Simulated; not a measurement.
## EuBr3: parallel and opposed starts

Does EuBr3 prefer parallel or opposed moments?

Program: an electronic-structure code. Level of theory: PBEsol with U = 6 eV on Eu f; plane-wave spin-polarised DFT, collinear, default PAW files, self-consistent single point. Results are calculated unless marked as measured.

### 1. The structure

It takes space group Cmcm (No. 63, orthorhombic). Conventional cell: a = 4.118 Å, b = 13.411 Å, c = 9.125 Å, α = 90.00°, β = 90.00°, γ = 90.00°. Nearest to Eu lie 8 Br at 2.92 to 3.18 Å. Br has 3 Eu at 3.03 to 3.18 Å nearest. Nearest to Br lie 2 Eu at 2.92 Å. Farther neighbours and most contacts between anions are not listed.

### 2. Run 1 (ferro ++)

A self-consistent run from these starting moments shows which magnetic state they lead to.

All moments start parallel, the simplest order.

The input, input.yaml:

```yaml
crystal:
  lattice:
    - [2.05898232, -6.70550809, 0.0]
    - [2.05898232, 6.70550809, 0.0]
    - [0.0, 0.0, 9.12489466]
  atoms:
    - { symbol: Eu, position: [0.25448997, 0.74551003, 0.75], spin: 7.0 }
    - { symbol: Eu, position: [0.74551003, 0.25448997, 0.25], spin: 7.0 }
    - { symbol: Br, position: [0.64555164, 0.35444836, 0.56588103] }
    - { symbol: Br, position: [0.35444836, 0.64555164, 0.43411897] }
    - { symbol: Br, position: [0.35444836, 0.64555164, 0.06588103] }
    - { symbol: Br, position: [0.64555164, 0.35444836, 0.93411897] }
    - { symbol: Br, position: [0.90929804, 0.09070196, 0.75] }
    - { symbol: Br, position: [0.09070196, 0.90929804, 0.25] }
magnetization:
  spin_polarized: true
kpoints:
  mp_grid: { grid: [8, 8, 4] }
hamiltonian:
  xc: pbesol
  hubbard:
    sites: [{ species: Eu, l: f, u_eff: 6.0 }]
    projectors: ortho-atomic
scf:
  occupations: { method: fermi_dirac, width: 0.1 }
  lower_state_search: "off"
checkpoint:
  write: ground.run
  compress: false
  write_wavefunctions: false
  write_every: 100000
```

Started as:

```bash
$ dft run input.yaml --threads 4 --pin off --max-ram 8192MiB --backend cpu --events-out ev --progress --plain --runs-dir out
```

Numbers of over 12 decimals in the logs are rounded to 6 here.

Output:

```text
Engine: dft, aarch64-unknown-linux-gnu
Pseudopotentials: kind: paw
Pseudopotential: Eu, paw, valence charge 17, recommended cutoff 420 eV (normal), Eu.paw
Pseudopotential: Br, paw, valence charge 7, recommended cutoff 420 eV (normal), Br.paw
Functional definition: PBEsol
  exchange = pbesol_x
  correlation = pbesol_c
Crystal: 8 atoms, lattice volume = 251.966 Å³
Basis set: ecut = 420 eV, 4935 PW (Γ)
Bands: 54, of which v1, the nominal top of the filled ones, is band 38 counted from 1 (37 counted from 0)
Symmetry: 8 space group operations
Space group: Cmcm (ITA 63), of the structure as read, at distance tolerance 6.3e-5 Å
Magnetic group: BNS 63.457 (UNI 555), of the structure as read, at distance tolerance 6.3e-5 Å
k-points: 63 of 256
Non-local potential: Eu, projectors of the file, l = 0: 3, l = 1: 2, l = 2: 2, l = 3: 3
Non-local potential: Br, projectors of the file, l = 0: 2, l = 1: 2, l = 2: 2
PAW form: soft (Blöchl's): semilocal exchange-correlation on the pseudo side does not see the compensation charge
PAW frozen core: Eu, regenerated for the run's functional, and the local potential with it (the file was generated under x = pbe(κ = 0.804, μ = 0.219515), c = pbe(β = 0.066725))
PAW frozen core: Br, regenerated for the run's functional, and the local potential with it (the file was generated under x = pbe(κ = 0.804, μ = 0.219515), c = pbe(β = 0.066725))
PAW one-centre angular grid: Eu, 590 points (default); XC on 64 Gauss nodes
PAW one-centre angular grid: Br, 110 points (default); XC on 64 Gauss nodes
Initial density: superposition of atomic densities (chi_scale 0.1, normalization cell)
Starting moments: Σ|m| = 14 μB on 2 of 8 sites
Initial wavefunctions: pseudopotential atomic-orbital guess
Functional: x = pbesol(κ = 0.804, μ = 0.123457), c = pbesol(β = 0.046)
SCF iter   1: F=—  HF=-33755.236878 eV  |F-HF|=—  |Δ(HF+E_count)|=         —  Δρ=1.86e-1 (↑1.86e-1 ↓1.38e-1)  dr2=7.93e0  dr2_m=6.01e1  M=14.343 μB ∫|m|=14.772 μB  β_m=1.00  ethr=3.10e-3  ⟨swp⟩=6.5  Hψ=29569  notcnv=0
preconditioner: auto → Kerker (q_TF=auto, 2.234 Å⁻¹)  [metal: Δε(μ)=0.006 eV  Ē_g=11.873 eV  σ=0.100 eV  W_gap=0.01  n_scr=54 (ndim 8)  ℏωp=19.8 eV  f_vac=0.022  D(μ)=8.23/eV (n_scr^D=62)]
spin=Collinear: Kerker preconditioning applied to the charge; magnetization (m = ρ↑ − ρ↓) channel mixes plain (no charge-response kernel on spin).
SCF iter   2: F=—  HF=-33741.963543 eV  |F-HF|=—  |Δ(HF+E_count)|=    1.33e1  Δρ=3.04e-2 (↑3.04e-2 ↓1.37e-2)  dr2=2.03e0  dr2_m=9.81e-1  M=13.527 μB ∫|m|=14.664 μB  β_m=1.00  ethr=3.10e-3  ⟨swp⟩=4.6  Hψ=17894  notcnv=0  defer=680
SCF iter   3: F=—  HF=-33746.783615 eV  |F-HF|=—  |Δ(HF+E_count)|=    4.82e0  Δρ=1.86e-2 (↑1.86e-2 ↓6.12e-3)  dr2=9.68e-1  dr2_m=2.26e-1  M=12.455 μB ∫|m|=14.377 μB  β_m=0.30  ethr=2.66e-3  ⟨swp⟩=4.9  Hψ=16226  notcnv=0  defer=693
SCF iter   4: F=—  HF=-33754.405326 eV  |F-HF|=—  |Δ(HF+E_count)|=    7.62e0  Δρ=2.96e-2 (↑2.96e-2 ↓7.74e-3)  dr2=3.73e0  dr2_m=3.38e-1  M=13.417 μB ∫|m|=14.827 μB  β_m=1.00  ethr=1.27e-3  ⟨swp⟩=5.4  Hψ=18041  notcnv=0  defer=701
SCF iter   5: F=—  HF=-33756.526810 eV  |F-HF|=—  |Δ(HF+E_count)|=    2.12e0  Δρ=4.57e-3 (↑4.57e-3 ↓3.38e-3)  dr2=3.55e-2  dr2_m=2.90e-2  M=12.624 μB ∫|m|=14.656 μB  β_m=0.30  ethr=1.27e-3  ⟨swp⟩=5.1  Hψ=19116  notcnv=0  defer=673
SCF iter   6: F=—  HF=-33757.696063 eV  |F-HF|=—  |Δ(HF+E_count)|=    1.17e0  Δρ=8.06e-3 (↑8.06e-3 ↓3.30e-3)  dr2=3.53e-1  dr2_m=2.25e-2  M=12.826 μB ∫|m|=14.847 μB  β_m=1.00  ethr=4.68e-5  ⟨swp⟩=2.6  Hψ=13172  notcnv=0  defer=673
SCF iter   7: F=—  HF=-33758.308855 eV  |F-HF|=—  |Δ(HF+E_count)|=   6.13e-1  Δρ=1.84e-2 (↑1.84e-2 ↓2.27e-3)  dr2=9.43e-1  dr2_m=2.12e-1  M=12.247 μB ∫|m|=14.361 μB  β_m=0.30  ethr=4.68e-5  ⟨swp⟩=4.5  Hψ=13991  notcnv=0  defer=672
SCF iter   8: F=—  HF=-33758.458098 eV  |F-HF|=—  |Δ(HF+E_count)|=   1.49e-1  Δρ=3.80e-3 (↑3.80e-3 ↓1.24e-3)  dr2=6.20e-2  dr2_m=7.06e-3  M=12.430 μB ∫|m|=14.641 μB  β_m=1.00  ethr=4.68e-5  ⟨swp⟩=2.6  Hψ=12426  notcnv=0  defer=664
SCF iter   9: F=—  HF=-33758.579692 eV  |F-HF|=—  |Δ(HF+E_count)|=   1.22e-1  Δρ=1.40e-3 (↑6.46e-4 ↓1.40e-3)  dr2=1.02e-2  dr2_m=9.18e-4  M=12.442 μB ∫|m|=14.704 μB  β_m=1.00  ethr=4.68e-5  ⟨swp⟩=1.7  Hψ=7906  notcnv=0  defer=662
SCF iter  10: F=—  HF=-33758.632732 eV  |F-HF|=—  |Δ(HF+E_count)|=   5.30e-2  Δρ=5.90e-3 (↑5.90e-3 ↓6.24e-4)  dr2=1.09e-1  dr2_m=1.93e-2  M=12.557 μB ∫|m|=14.860 μB  β_m=1.00  ethr=1.34e-5  ⟨swp⟩=2.9  Hψ=12278  notcnv=0  defer=662
[...]
spin-set hold released at iteration 12 (site moments contracting): the magnetisation degrees of freedom join the quasi-Newton model from the next iteration; the mixer history was flushed
[...]
SCF iter  40: F=—  HF=-33758.823285 eV  |F-HF|=—  |Δ(HF+E_count)|=   1.44e-2  Δρ=1.11e-2 (↑1.11e-2 ↓1.15e-3)  dr2=4.53e-1  dr2_m=6.38e-2  M=12.343 μB ∫|m|=14.091 μB  β_m=0.07  ethr=5.53e-6  ⟨swp⟩=2.3  Hψ=12063  notcnv=0  defer=671
SCF iter  41: F=—  HF=-33758.838329 eV  |F-HF|=—  |Δ(HF+E_count)|=   1.50e-2  Δρ=3.23e-3 (↑3.23e-3 ↓1.02e-3)  dr2=5.00e-2  dr2_m=4.41e-3  M=12.478 μB ∫|m|=14.215 μB  β_m=0.35  ethr=5.53e-6  ⟨swp⟩=4.0  Hψ=14369  notcnv=0  defer=671
SCF iter  42: F=—  HF=-33758.955860 eV  |F-HF|=—  |Δ(HF+E_count)|=   1.18e-1  Δρ=8.91e-3 (↑8.91e-3 ↓1.08e-3)  dr2=2.10e-1  dr2_m=4.71e-2  M=12.405 μB ∫|m|=13.509 μB  β_m=0.53  ethr=5.53e-6  ⟨swp⟩=4.8  Hψ=22898  notcnv=0  defer=699  recentre
SCF iter  43: F=—  HF=-33758.947431 eV  |F-HF|=—  |Δ(HF+E_count)|=   8.43e-3  Δρ=2.21e-3 (↑2.21e-3 ↓4.00e-4)  dr2=1.78e-2  dr2_m=2.49e-3  M=12.545 μB ∫|m|=13.794 μB  β_m=0.82  ethr=5.53e-6  ⟨swp⟩=2.8  Hψ=13046  notcnv=0  defer=682
SCF iter  44: F=—  HF=-33758.953149 eV  |F-HF|=—  |Δ(HF+E_count)|=   5.72e-3  Δρ=3.15e-4 (↑3.15e-4 ↓1.61e-4)  dr2=3.33e-4  dr2_m=7.51e-5  M=12.484 μB ∫|m|=13.601 μB  β_m=0.91  ethr=5.53e-6  ⟨swp⟩=3.6  Hψ=13235  notcnv=0  defer=684
SCF iter  45: F=—  HF=-33758.953253 eV  |F-HF|=—  |Δ(HF+E_count)|=   1.04e-4  Δρ=2.35e-4 (↑2.35e-4 ↓5.72e-5)  dr2=1.87e-4  dr2_m=3.39e-5  M=12.482 μB ∫|m|=13.612 μB  β_m=0.96  ethr=4.39e-7  ⟨swp⟩=2.1  Hψ=12023  notcnv=0  defer=692
SCF iter  46: F=—  HF=-33758.953350 eV  |F-HF|=—  |Δ(HF+E_count)|=   9.73e-5  Δρ=1.13e-4 (↑1.13e-4 ↓1.81e-5)  dr2=4.31e-5  dr2_m=6.96e-6  M=12.479 μB ∫|m|=13.600 μB  β_m=0.83  ethr=2.46e-7  ⟨swp⟩=2.3  Hψ=11763  notcnv=0  defer=692
SCF iter  47: F=—  HF=-33758.953519 eV  |F-HF|=—  |Δ(HF+E_count)|=   1.69e-4  Δρ=5.80e-5 (↑5.80e-5 ↓8.73e-6)  dr2=1.03e-5  dr2_m=2.03e-6  M=12.481 μB ∫|m|=13.605 μB  β_m=0.92  ethr=5.66e-8  ⟨swp⟩=1.6  Hψ=8360  notcnv=0  defer=691
SCF iter  48: F=—  HF=-33758.953519 eV  |F-HF|=—  |Δ(HF+E_count)|=   1.14e-7  Δρ=1.70e-5 (↑1.70e-5 ↓3.04e-6)  dr2=9.16e-7  dr2_m=1.69e-7  M=12.481 μB ∫|m|=13.605 μB  β_m=0.96  ethr=1.35e-8  ⟨swp⟩=2.0  Hψ=8894  notcnv=0  defer=691
SCF iter  49: F=-33758.953519 eV  HF=-33758.953519 eV  |F-HF|=1.25e-8  |Δ(HF+E_count)|=   3.73e-8  Δρ=1.85e-6 (↑1.85e-6 ↓7.96e-7)  dr2=2.64e-8  dr2_m=1.51e-9  M=12.480 μB ∫|m|=13.604 μB  ethr=1.32e-10  ⟨swp⟩=11.0  Hψ=33131  notcnv=0
SCF 1 converged in 49 iterations: F = -33758.953519 eV  dr2 = 2.64e-8
  greatest PAW one-centre occupation: 0.999 electrons in one spin orbital (limit 2), on the Eu atom at site 1 (counted from 0), in its partial waves of l = 0
SCF converged after 49 iterations
Magnetization: 12.4804 μB (44.2402 up, 31.7598 down)
Absolute magnetization: 13.6017 μB (∫|ρ↑−ρ↓|, with the PAW one-centre terms)
Spin contamination: 0.4778 ħ² per cell (⟨S²⟩ above its minimum at these occupations)
Per-site moments (μB) at R_I (Å): [(6.404830, 1.206147), (6.404830, 1.206147), (-0.073106, 1.250935), (-0.073106, 1.250935), (-0.073106, 1.250935), (-0.073106, 1.250935), (-0.098322, 1.206147), (-0.098322, 1.206147)]
Free energy (F): -33758.953519 eV
Harris-Foulkes:  -33758.953519 eV  (|F-HF|=1.25e-8)
Internal energy: -33758.740578 eV  (E = F + TS)
E sigma→0 (E₀):  -33758.847049 eV
Entropy (-TS):   -0.212941 eV (-26.618 meV/atom)
Fermi energy:    4.023048 eV
--- Per-component energies (eV) ---
  E_band       = -325.957314
  E_kinetic    = 1514.420386
  E_local      = -6736.495987  (includes V_loc(G=0)·N_el)
  E_nonlocal   = 1333.028344
  E_hartree    = 2560.461357
  E_xc         = -1928.365813
  E_vxc        = -1037.005660  (∫ρ·V_xc dr)
  E_hubbard    = 1.638859  (on-site DFT+U / exact-exchange correction)
  E_vhub       = -35.559873  (the Hubbard potential's part of the band-sum identity)
  E_paw        = -25768.865559  (= ΣΔE_a)
  E_vpaw       = -485.275310  (= ΣTr[D̂ρ^β])
  E_aug_tail   = -0.000001  (compensation charges beyond the density's cutoff)
  E_ewald      = -4736.289448
  E_core_change = 1.727284  (= ΣΔE_core)
  E_smearing   = -0.212941  (= −TS)
  E_closure    = 0.000000  (closes the sum)
  Σ components = -33758.953519   (vs F -33758.953519, Δ=0.00e0)
Occupation matrices written to <dir>
```

Run time: 1.8 min. Hardware: 4 threads of Arm Neoverse V1, shared host; peak memory 1.8 GiB.

Site moment by atom:

```tsv
atom	site moment (μB)
Eu1	6.40
Eu2	6.40
Br3	-0.07
Br4	-0.07
Br5	-0.07
Br6	-0.07
Br7	-0.10
Br8	-0.10
```

The run ends ferromagnetic, with moments up to 6.40 μB.

### 3. Run 2 (antiferro q=(0,1/2,0) +−+−)

Wavevectors q are in fractions of the reciprocal vectors of the first cell as typed.

Opposed moments come next; the k mesh has the same density, so that energies compare.

The cell is doubled to 16 atoms to hold this order.

input.yaml, the sections that differ from step 2:

```yaml
crystal:
  lattice:
    - [2.05898232, -6.70550809, 0.0]
    - [4.11796464, 13.41101618, 0.0]
    - [0.0, 0.0, 9.12489466]
  atoms:
    - { symbol: Eu, position: [0.25448997, 0.372755015, 0.75], spin: 7.0 }
    - { symbol: Eu, position: [0.25448997, 0.872755015, 0.75], spin: -7.0 }
    - { symbol: Eu, position: [0.74551003, 0.127244985, 0.25], spin: 7.0 }
    - { symbol: Eu, position: [0.74551003, 0.627244985, 0.25], spin: -7.0 }
    - { symbol: Br, position: [0.64555164, 0.17722418, 0.56588103] }
    - { symbol: Br, position: [0.64555164, 0.67722418, 0.56588103] }
    - { symbol: Br, position: [0.35444836, 0.32277582, 0.43411897] }
    - { symbol: Br, position: [0.35444836, 0.82277582, 0.43411897] }
    - { symbol: Br, position: [0.35444836, 0.32277582, 0.06588103] }
    - { symbol: Br, position: [0.35444836, 0.82277582, 0.06588103] }
    - { symbol: Br, position: [0.64555164, 0.17722418, 0.93411897] }
    - { symbol: Br, position: [0.64555164, 0.67722418, 0.93411897] }
    - { symbol: Br, position: [0.90929804, 0.04535098, 0.75] }
    - { symbol: Br, position: [0.90929804, 0.54535098, 0.75] }
    - { symbol: Br, position: [0.09070196, 0.45464902, 0.25] }
    - { symbol: Br, position: [0.09070196, 0.95464902, 0.25] }
kpoints:
  mp_grid: { grid: [8, 4, 4] }
# magnetization, hamiltonian, scf, checkpoint: as in step 2
```

Output:

```text
[...]
Crystal: 16 atoms, lattice volume = 503.932 Å³
Basis set: ecut = 420 eV, 9869 PW (Γ)
Bands: 108, of which v1, the nominal top of the filled ones, is band 76 counted from 1 (75 counted from 0)
Symmetry: 4 space group operations
[...]
k-points: 54 of 128
[...]
Starting moments: Σ|m| = 28 μB on 4 of 16 sites
Starting magnetic order: antiferromagnet; a translation exchanges its spin sublattices: spin-degenerate at every k-point
[...]
SCF iter   1: F=—  HF=-67510.650111 eV  |F-HF|=—  |Δ(HF+E_count)|=         —  Δρ=1.63e-1 (↑1.63e-1 ↓1.63e-1)  dr2=1.59e1  dr2_m=1.20e2  M=0.000 μB ∫|m|=29.486 μB  β_m=1.00  ethr=3.10e-3  ⟨swp⟩=6.0  Hψ=26076  notcnv=0  defer=49
[...]
SCF iter  29: F=-67517.893931 eV  HF=-67517.893931 eV  |F-HF|=2.08e-8  |Δ(HF+E_count)|=   1.81e-6  Δρ=9.51e-7 (↑9.51e-7 ↓9.51e-7)  dr2=6.77e-9  dr2_m=2.90e-9  M=0.000 μB ∫|m|=26.445 μB  ethr=6.58e-11  ⟨swp⟩=14.2  Hψ=37166  notcnv=0
SCF 1 converged in 29 iterations: F = -67517.893931 eV  dr2 = 6.77e-9
[...]
SCF converged after 29 iterations
Magnetization: 0.0000 μB (76.0000 up, 76.0000 down)
Absolute magnetization: 26.4359 μB (∫|ρ↑−ρ↓|, with the PAW one-centre terms)
[...]
Per-site moments (μB) at R_I (Å): [(6.399544, 1.206147), (-6.399544, 1.206147), (6.399544, 1.206147), (-6.399544, 1.206147), (-0.00521254, 1.250935), (0.00521254, 1.250935), (-0.00521254, 1.250935), (0.00521254, 1.250935), (-0.00521254, 1.250935), (0.00521254, 1.250935), (-0.00521254, 1.250935), (0.00521254, 1.250935), (0.00480698, 1.206147), (-0.00480698, 1.206147), (0.00480698, 1.206147), (-0.00480698, 1.206147)]
Free energy (F): -67517.893931 eV
[...]
Internal energy: -67517.459561 eV  (E = F + TS)
E sigma→0 (E₀):  -67517.676746 eV
Entropy (-TS):   -0.434370 eV (-27.148 meV/atom)
Fermi energy:    4.024201 eV
[...]
Occupation matrices written to <dir>
```

Elapsed: 2.2 min, on 4 threads; peak memory 4.8 GiB.

Site moment by atom:

```tsv
atom	site moment (μB)
Eu1	6.40
Eu2	-6.40
Eu3	6.40
Eu4	-6.40
Br5	-0.01
Br6	0.01
Br7	-0.01
Br8	0.01
Br9	-0.01
Br10	0.01
Br11	-0.01
Br12	0.01
Br13	0.00
Br14	0.00
Br15	0.00
Br16	0.00
```

The run ends antiferromagnetic, with moments up to 6.40 μB, 0.819 meV an atom above the first run in free energy.

(Continued in part 2 of 2.)

[Logs and program files are shortened in this print: banners, set-up blocks, solver, clock and traceback lines can be left out without a mark of their own.]

[Logs are printed without paths, hosts, clocks, repeated set-up lines and the standing remarks that a program may print on its own settings, such as how far it seeks lower states.]

[Hosts, paths, dates, database ids (printed as entryN), source tags and the programs' standing remarks are cut or masked in the printed files.]

[Where a cell is said to come from a database of computed structures, the database is the Materials Project.]
